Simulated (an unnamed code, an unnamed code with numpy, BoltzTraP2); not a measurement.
# AlGaN2: band edges, effective masses and transport, part 3 of 3

Aim: where do the bands of AlGaN2 have their extrema, how heavy are electrons and holes, and what Seebeck coefficient follows?

unnamed code; DFT LDA, scalar-relativistic, plane waves, PAW.

So far, gap on the ground-state mesh (eV): step 2 (a first look on a coarse mesh) 2.89; step 3 (relaxing cell and atoms, k-mesh 9×9×6, smearing width 0.02 eV) 3.09; step 6 (k-mesh 9×9×6, smearing width 0.01 eV, other band count) 3.09. Also electron density-of-states mass at 300 K (m_e): step 7 (Boltzmann transport at constant relaxation time) 0.25.

## Step 8: BoltzTraP2

A public code on the same bands checks the own sums.

This step: DFT LDA, scalar-relativistic, plane waves, PAW; rigid bands, constant relaxation time (BoltzTraP2 26.3.1).

On the command line:

```bash
$ btp2 -vv -n 2 interpolate -m 8 -e -0.13 -E 0.13 boltztrap.boltztrap
$ btp2 -vv -n 2 integrate interpolation.bt2 250:800:250
```

Numbers of over 12 decimals in the logs are rounded to 6 here.

The log of the run:

```text
[... loader messages cut ...]
INFO    │ successfully loaded a VASP calculation
INFO    │ Fermi energy: 0.370883
INFO    │ Number of independent second-order linear response tensors: 2
INFO    │ Nvalence (before BANDANA) = 26.0
INFO    │ BANDANA output
INFO    │ 8 0.099200 0.274649 True
INFO    │ 9 0.136601 0.279915 True
INFO    │ 10 0.164686 0.309987 True
INFO    │ 11 0.211330 0.314173 True
INFO    │ 12 0.214735 0.314173 True
INFO    │ 13 0.427591 0.558785 True
INFO    │ 14 0.500872 0.619083 True
INFO    │ Nvalence (after BANDANA chops off low and high lying bands) = 10.0
INFO    │ there are 330 irreducible k points in the input
INFO    │ 2640 irreducible k points have been requested
INFO    │ 12 unique rotations
INFO    │ 31680 total k points in the sphere
INFO    │ 2794 irreducible k points have been generated
INFO    │ the interpolation took 0.436 s
INFO    │ about to save the results to <dir>
INFO    │ saving the results took 0.0916 s
INFO    │ successfully loaded a BT2 calculation
INFO    │ Fermi energy: 0.370883
INFO    │ sucessfully loaded interpolation.bt2
INFO    │ rebuilding the bands took 0.397 s
INFO    │ computing the DOS took 0.247 s
INFO    │ smoothing the DOS took 0.00069 s
INFO    │ Temperatures: [250. 500. 750.]
INFO    │ Fermi level from DFT: 0.370883
INFO    │ Refined Fermi level: 0.370900
INFO    │ Intrinsic chemical potential for each T: [0.37090024 0.37090024 0.37090024]
INFO    │ Chemical potentials: [0.12138003 0.12177578 0.12217153 ... 0.59667547 0.59707122 0.59746697]
INFO    │ computing the FD moments took 0.413 s
INFO    │ trace output file: interpolation.trace
INFO    │ conductivity/seebeck output file: interpolation.condtens
INFO    │ Hall coefficient output file: interpolation.halltens
INFO    │ JSON output file: interpolation.btj
```

Elapsed: 5.3 s, on 2 threads of Arm Neoverse V2, shared host; peak memory 0.39 GiB.

Resolved: 1.6 or more steps of the interpolation mesh to the thermal or Fermi wavevector, and some 400 points in the thermal shell; interpolated between the rows of .condtens and .halltens to the stated doping; y agrees with x. Transport, by row:

| T (K) | doping (cm^-3, + holes) | mu - E_VBM (eV) | S x (uV/K) | S z (uV/K) | sigma/tau x (1/(Ω m s)) | sigma/tau z (1/(Ω m s)) | kappa_e/tau x (W/(m K s)) | kappa_e/tau z (W/(m K s)) | R_H xyz, B along z (cm³/C) | resolved by the mesh |
| --- | --- | --- | --- | --- | --- | --- | --- | --- | --- | --- |
| 250 | -1.00e21 | 4.094 | -17.2 | -3.4 | 5.60e19 | 5.99e19 | 3.48e14 | 3.39e14 | -0.00636 | no |
| 250 | -3.00e20 | 3.62 | -22.9 | -17.9 | 2.56e19 | 2.21e19 | 1.32e14 | 1.46e14 | -0.0188 | no |
| 250 | -1.00e20 | 3.366 | -30.7 | -38.5 | 7.73e18 | 9.67e18 | 6.25e13 | 5.30e13 | -0.0724 | no |
| 250 | -3.00e19 | 3.217 | -49.5 | -70.7 | 2.96e18 | 3.34e18 | 1.73e13 | 1.38e13 | -0.21 | no |
| 250 | -1.00e19 | 3.147 | -124.1 | -113.3 | 1.08e18 | 1.03e18 | 5.47e12 | 6.11e12 | -0.607 | no |
| 250 | -1.00e18 | 3.073 | -296.3 | -306.9 | 1.15e17 | 1.08e17 | 5.00e11 | 4.21e11 | -5.9 | no |
| 250 | 1.00e18 | 0.0975 | 600.9 | 608.5 | 2.02e16 | 8.19e15 | 9.32e10 | 4.25e10 | 9.94 | yes |
| 250 | 1.00e19 | 0.0471 | 403 | 411.2 | 2.03e17 | 8.20e16 | 9.43e11 | 4.29e11 | 0.991 | yes |
| 250 | 3.00e19 | 0.0217 | 309.5 | 318.7 | 6.09e17 | 2.47e17 | 2.88e12 | 1.30e12 | 0.328 | yes |
| 250 | 1.00e20 | -0.0102 | 211.4 | 221.8 | 2.02e18 | 8.30e17 | 1.00e13 | 4.50e12 | 0.0962 | yes |
| 250 | 3.00e20 | -0.0496 | 134.4 | 145.3 | 5.93e18 | 2.53e18 | 3.16e13 | 1.48e13 | 0.0299 | yes |
| 250 | 1.00e21 | -0.1203 | 76.8 | 91.1 | 1.87e19 | 9.16e18 | 1.12e14 | 5.46e13 | 0.00816 | yes |
| 500 | -1.00e21 | 4.09 | -18.4 | -17 | 5.66e19 | 5.80e19 | 7.00e14 | 7.11e14 | -0.00626 | yes |
| 500 | -3.00e20 | 3.615 | -34.3 | -33 | 2.36e19 | 2.29e19 | 2.65e14 | 2.81e14 | -0.0204 | no |
| 500 | -1.00e20 | 3.36 | -64.5 | -62.4 | 8.81e18 | 9.18e18 | 1.04e14 | 9.94e13 | -0.0634 | no |
| 500 | -3.00e19 | 3.205 | -120.7 | -121.4 | 2.91e18 | 2.98e18 | 3.12e13 | 3.02e13 | -0.21 | no |
| 500 | -1.00e19 | 3.122 | -194.6 | -199.4 | 1.03e18 | 1.02e18 | 9.93e12 | 9.84e12 | -0.615 | no |
| 500 | -1.00e18 | 3.006 | -383.4 | -388.5 | 1.06e17 | 1.04e17 | 9.59e11 | 9.43e11 | -6.09 | no |
| 500 | 1.00e18 | 0.241 | 700.8 | 719.3 | 1.95e16 | 8.83e15 | 1.97e11 | 9.82e10 | 9.02 | yes |
| 500 | 1.00e19 | 0.1412 | 502.9 | 521.4 | 1.95e17 | 8.84e16 | 1.98e12 | 9.88e11 | 0.9 | yes |
| 500 | 3.00e19 | 0.0928 | 409 | 427.6 | 5.85e17 | 2.66e17 | 5.96e12 | 2.97e12 | 0.299 | yes |
| 500 | 1.00e20 | 0.0371 | 308.1 | 326.7 | 1.94e18 | 8.91e17 | 2.00e13 | 1.00e13 | 0.089 | yes |
| 500 | 3.00e20 | -0.0207 | 221.4 | 239.6 | 5.77e18 | 2.72e18 | 6.10e13 | 3.06e13 | 0.029 | yes |
| 500 | 1.00e21 | -0.1052 | 140.9 | 155.3 | 1.89e19 | 9.66e18 | 2.07e14 | 1.06e14 | 0.00851 | yes |
| 750 | -1.00e21 | 4.083 | -27.4 | -27.8 | 5.66e19 | 5.78e19 | 1.06e15 | 1.09e15 | -0.00625 | yes |
| 750 | -3.00e20 | 3.608 | -49.6 | -49.9 | 2.29e19 | 2.29e19 | 3.92e14 | 4.01e14 | -0.0208 | no |
| 750 | -1.00e20 | 3.349 | -92.2 | -90.7 | 8.77e18 | 8.88e18 | 1.42e14 | 1.42e14 | -0.0627 | no |
| 750 | -3.00e19 | 3.183 | -164 | -164.5 | 2.84e18 | 2.88e18 | 4.26e13 | 4.23e13 | -0.209 | no |
| 750 | -1.00e19 | 3.083 | -246 | -248.5 | 9.84e17 | 9.85e17 | 1.40e13 | 1.38e13 | -0.622 | no |
| 750 | -1.00e18 | 2.921 | -438.3 | -441.6 | 1.00e17 | 9.98e16 | 1.38e12 | 1.35e12 | -6.19 | no |
| 750 | 1.00e18 | 0.4039 | 762.1 | 780.2 | 1.92e16 | 9.46e15 | 2.81e11 | 1.46e11 | 8.82 | yes |
| 750 | 1.00e19 | 0.2547 | 564 | 582.1 | 1.92e17 | 9.47e16 | 2.82e12 | 1.47e12 | 0.881 | yes |
| 750 | 3.00e19 | 0.1829 | 469.8 | 487.8 | 5.75e17 | 2.85e17 | 8.48e12 | 4.43e12 | 0.293 | yes |
| 750 | 1.00e20 | 0.1022 | 367.5 | 385.3 | 1.91e18 | 9.53e17 | 2.83e13 | 1.48e13 | 0.0878 | yes |
| 750 | 3.00e20 | 0.0232 | 277 | 293.8 | 5.72e18 | 2.90e18 | 8.51e13 | 4.48e13 | 0.0291 | yes |
| 750 | 1.00e21 | -0.0807 | 185.3 | 198.6 | 1.89e19 | 1.00e19 | 2.83e14 | 1.53e14 | 0.00871 | yes |

## Step 9: Transport again, with the gap or the interpolation changed

Another number of star functions tests whether the interpolation has settled.

This step: DFT LDA, scalar-relativistic, plane waves, PAW (unnamed code with numpy post-processing).

This step gave:

| Item | Value |
| --- | --- |
| electron density-of-states mass at 300 K | 0.262 m_e, all valleys; rough where light |

Mean of the diagonal. The Seebeck coefficient by n-type doping:

| n-type doping (cm^-3) | 600 K (μV/K) | 900 K (μV/K) |
| --- | --- | --- |
| 1.0e17 | - | -662 |
| 1.0e18 | - | -464 |
| 3.0e18 | - | -370 |
| 1.0e19 | - | -270 |
| 3.0e19 | - | - |
| 1.0e20 | - | - |
| 3.0e20 | - | -59.1 |
| 1.0e21 | -20.7 | - |

Mean of the diagonal. Table of Seebeck coefficient by p-type doping:

| p-type doping (cm^-3) | 300 K (μV/K) | 600 K (μV/K) | 900 K (μV/K) |
| --- | --- | --- | --- |
| 1.0e17 | 829 | 932 | 991 |
| 1.0e18 | 631 | 734 | 793 |
| 3.0e18 | 536 | 639 | 698 |
| 1.0e19 | 433 | 536 | 595 |
| 3.0e19 | 340 | 442 | 500 |
| 1.0e20 | 240 | 340 | 397 |
| 3.0e20 | 158 | 251 | 305 |
| 1.0e21 | 93.1 | 164 | 210 |

Settings: bands on 18×18×10 points, 391 star functions (1 a point), sums on 55×55×28; no shift of the gap.

For p-type 1e18 cm⁻³ at 900 K the Seebeck coefficient goes from 793 to 793 µV/K.

## Step 10: Another input tried, k-mesh 10×10×6

In this try the input is made faulty on purpose, to show what that does.

An input tried on the way.

This step: DFT LDA, scalar-relativistic, plane waves, PAW (unnamed code).

Contents of input.yaml:

```yaml
crystal:
  lattice:
    - [3.1191540341, -2.863e-07, 0.0]
    - [-1.5595767691, 2.701266775, 0.0]
    - [0.0, 0.0, 5.0528985471]
  atoms:
    - { symbol: Al, position: [0.0, 0.0, 0.9994937143] }
    - { symbol: Ga, position: [0.6666666667, 0.3333333333, 0.4971805413] }
    - { symbol: "N", position: [0.6666666667, 0.3333333333, 0.11286767] }
    - { symbol: "N", position: [0.0, 0.0, 0.6268580745] }
kpoints:
  mp_grid: { grid: [10, 10, 6] }
hamiltonian:
  xc: lda
scf:
  occupations: { method: fermi_dirac, width: 0.05, conduction_electrons: -0.2 }
output:
  forces: true
  stress: true
  eigenvalues: true
```

On the command line:

```bash
$ dft run input.yaml --threads 2 --pin off --max-ram 5120MiB --backend cpu --events-out ev --progress --plain --runs-dir out
```

The log of the run:

```text
Error: invalid value for `scf.occupations.conduction_electrons`: must be finite and ≥ 0.01; got -0.2
```

Run time: 0.03 s. Hardware: 2 threads; peak memory 0.03 GiB.

The input was rejected at the start.

The program's message: “Error: invalid value for `scf.occupations.conduction_electrons`: must be finite and ≥ 0.01; got -0.2”

The fault put into the input: a negative number of excited electrons.

## Step 11: Results

```yaml
gap: 3.086 eV, direct
valence_band_maximum: Γ
conduction_band_minimum: Γ
electron_masses_m: 0.25, 0.25, 0.252
hole_masses_along_100_from_the_top_branch_down_m: 2.14, 0.265, 0.954
hole_masses_along_001_from_the_top_branch_down_m: 3.37, 3.37, 0.213
seebeck_coefficient_at_300_k_p_type_1e19_cm_minus3_x_y_z: 427, 427, 438 µV/K
```

In words: AlGaN2 has a direct gap of 3.09 eV at this level, from Γ to Γ, with conductivity masses of 0.25 mₑ (from the curvature) for electrons and 1.7 mₑ (thermal average) for holes. The conduction valley is nearly isotropic. The valence top is 2-fold degenerate, so holes have several branches whose masses depend on direction. At 1e20 cm⁻³ and 300 K the power factor over τ is larger for holes, by a factor of 6.6; equal relaxation times are assumed, which favours heavy bands. Between 1e17 and 1e18 cm⁻³ the Seebeck coefficient of holes falls by 198 µV/K, the (k/e) ln 10 = 198 µV/K a decade of a non-degenerate gas. The Lorenz number goes from 1.93 there (1.86 for one parabolic band at constant τ) to 2.35 at 1e21 cm⁻³, near the degenerate limit of 2.44, in 1e-8 V²/K². Semilocal functionals usually give gaps that are too small, and light masses that are too light along with them. Spin–orbit coupling is left out, which can shift and split bands of the heavier elements. Heavy hole masses rest on level differences of a few meV, which the changing plane-wave count disturbs at this cutoff; they can be off by a quarter.

[Launcher and loader lines and one remark on files are left out of these logs.]

[Logs are printed without paths, hosts, clocks, repeated set-up lines and the standing remarks that a program may print on its own settings, such as how far it seeks lower states.]

[Hosts, paths, dates, database ids (printed as entryN), source tags and the programs' standing remarks are cut or masked in the printed files.]
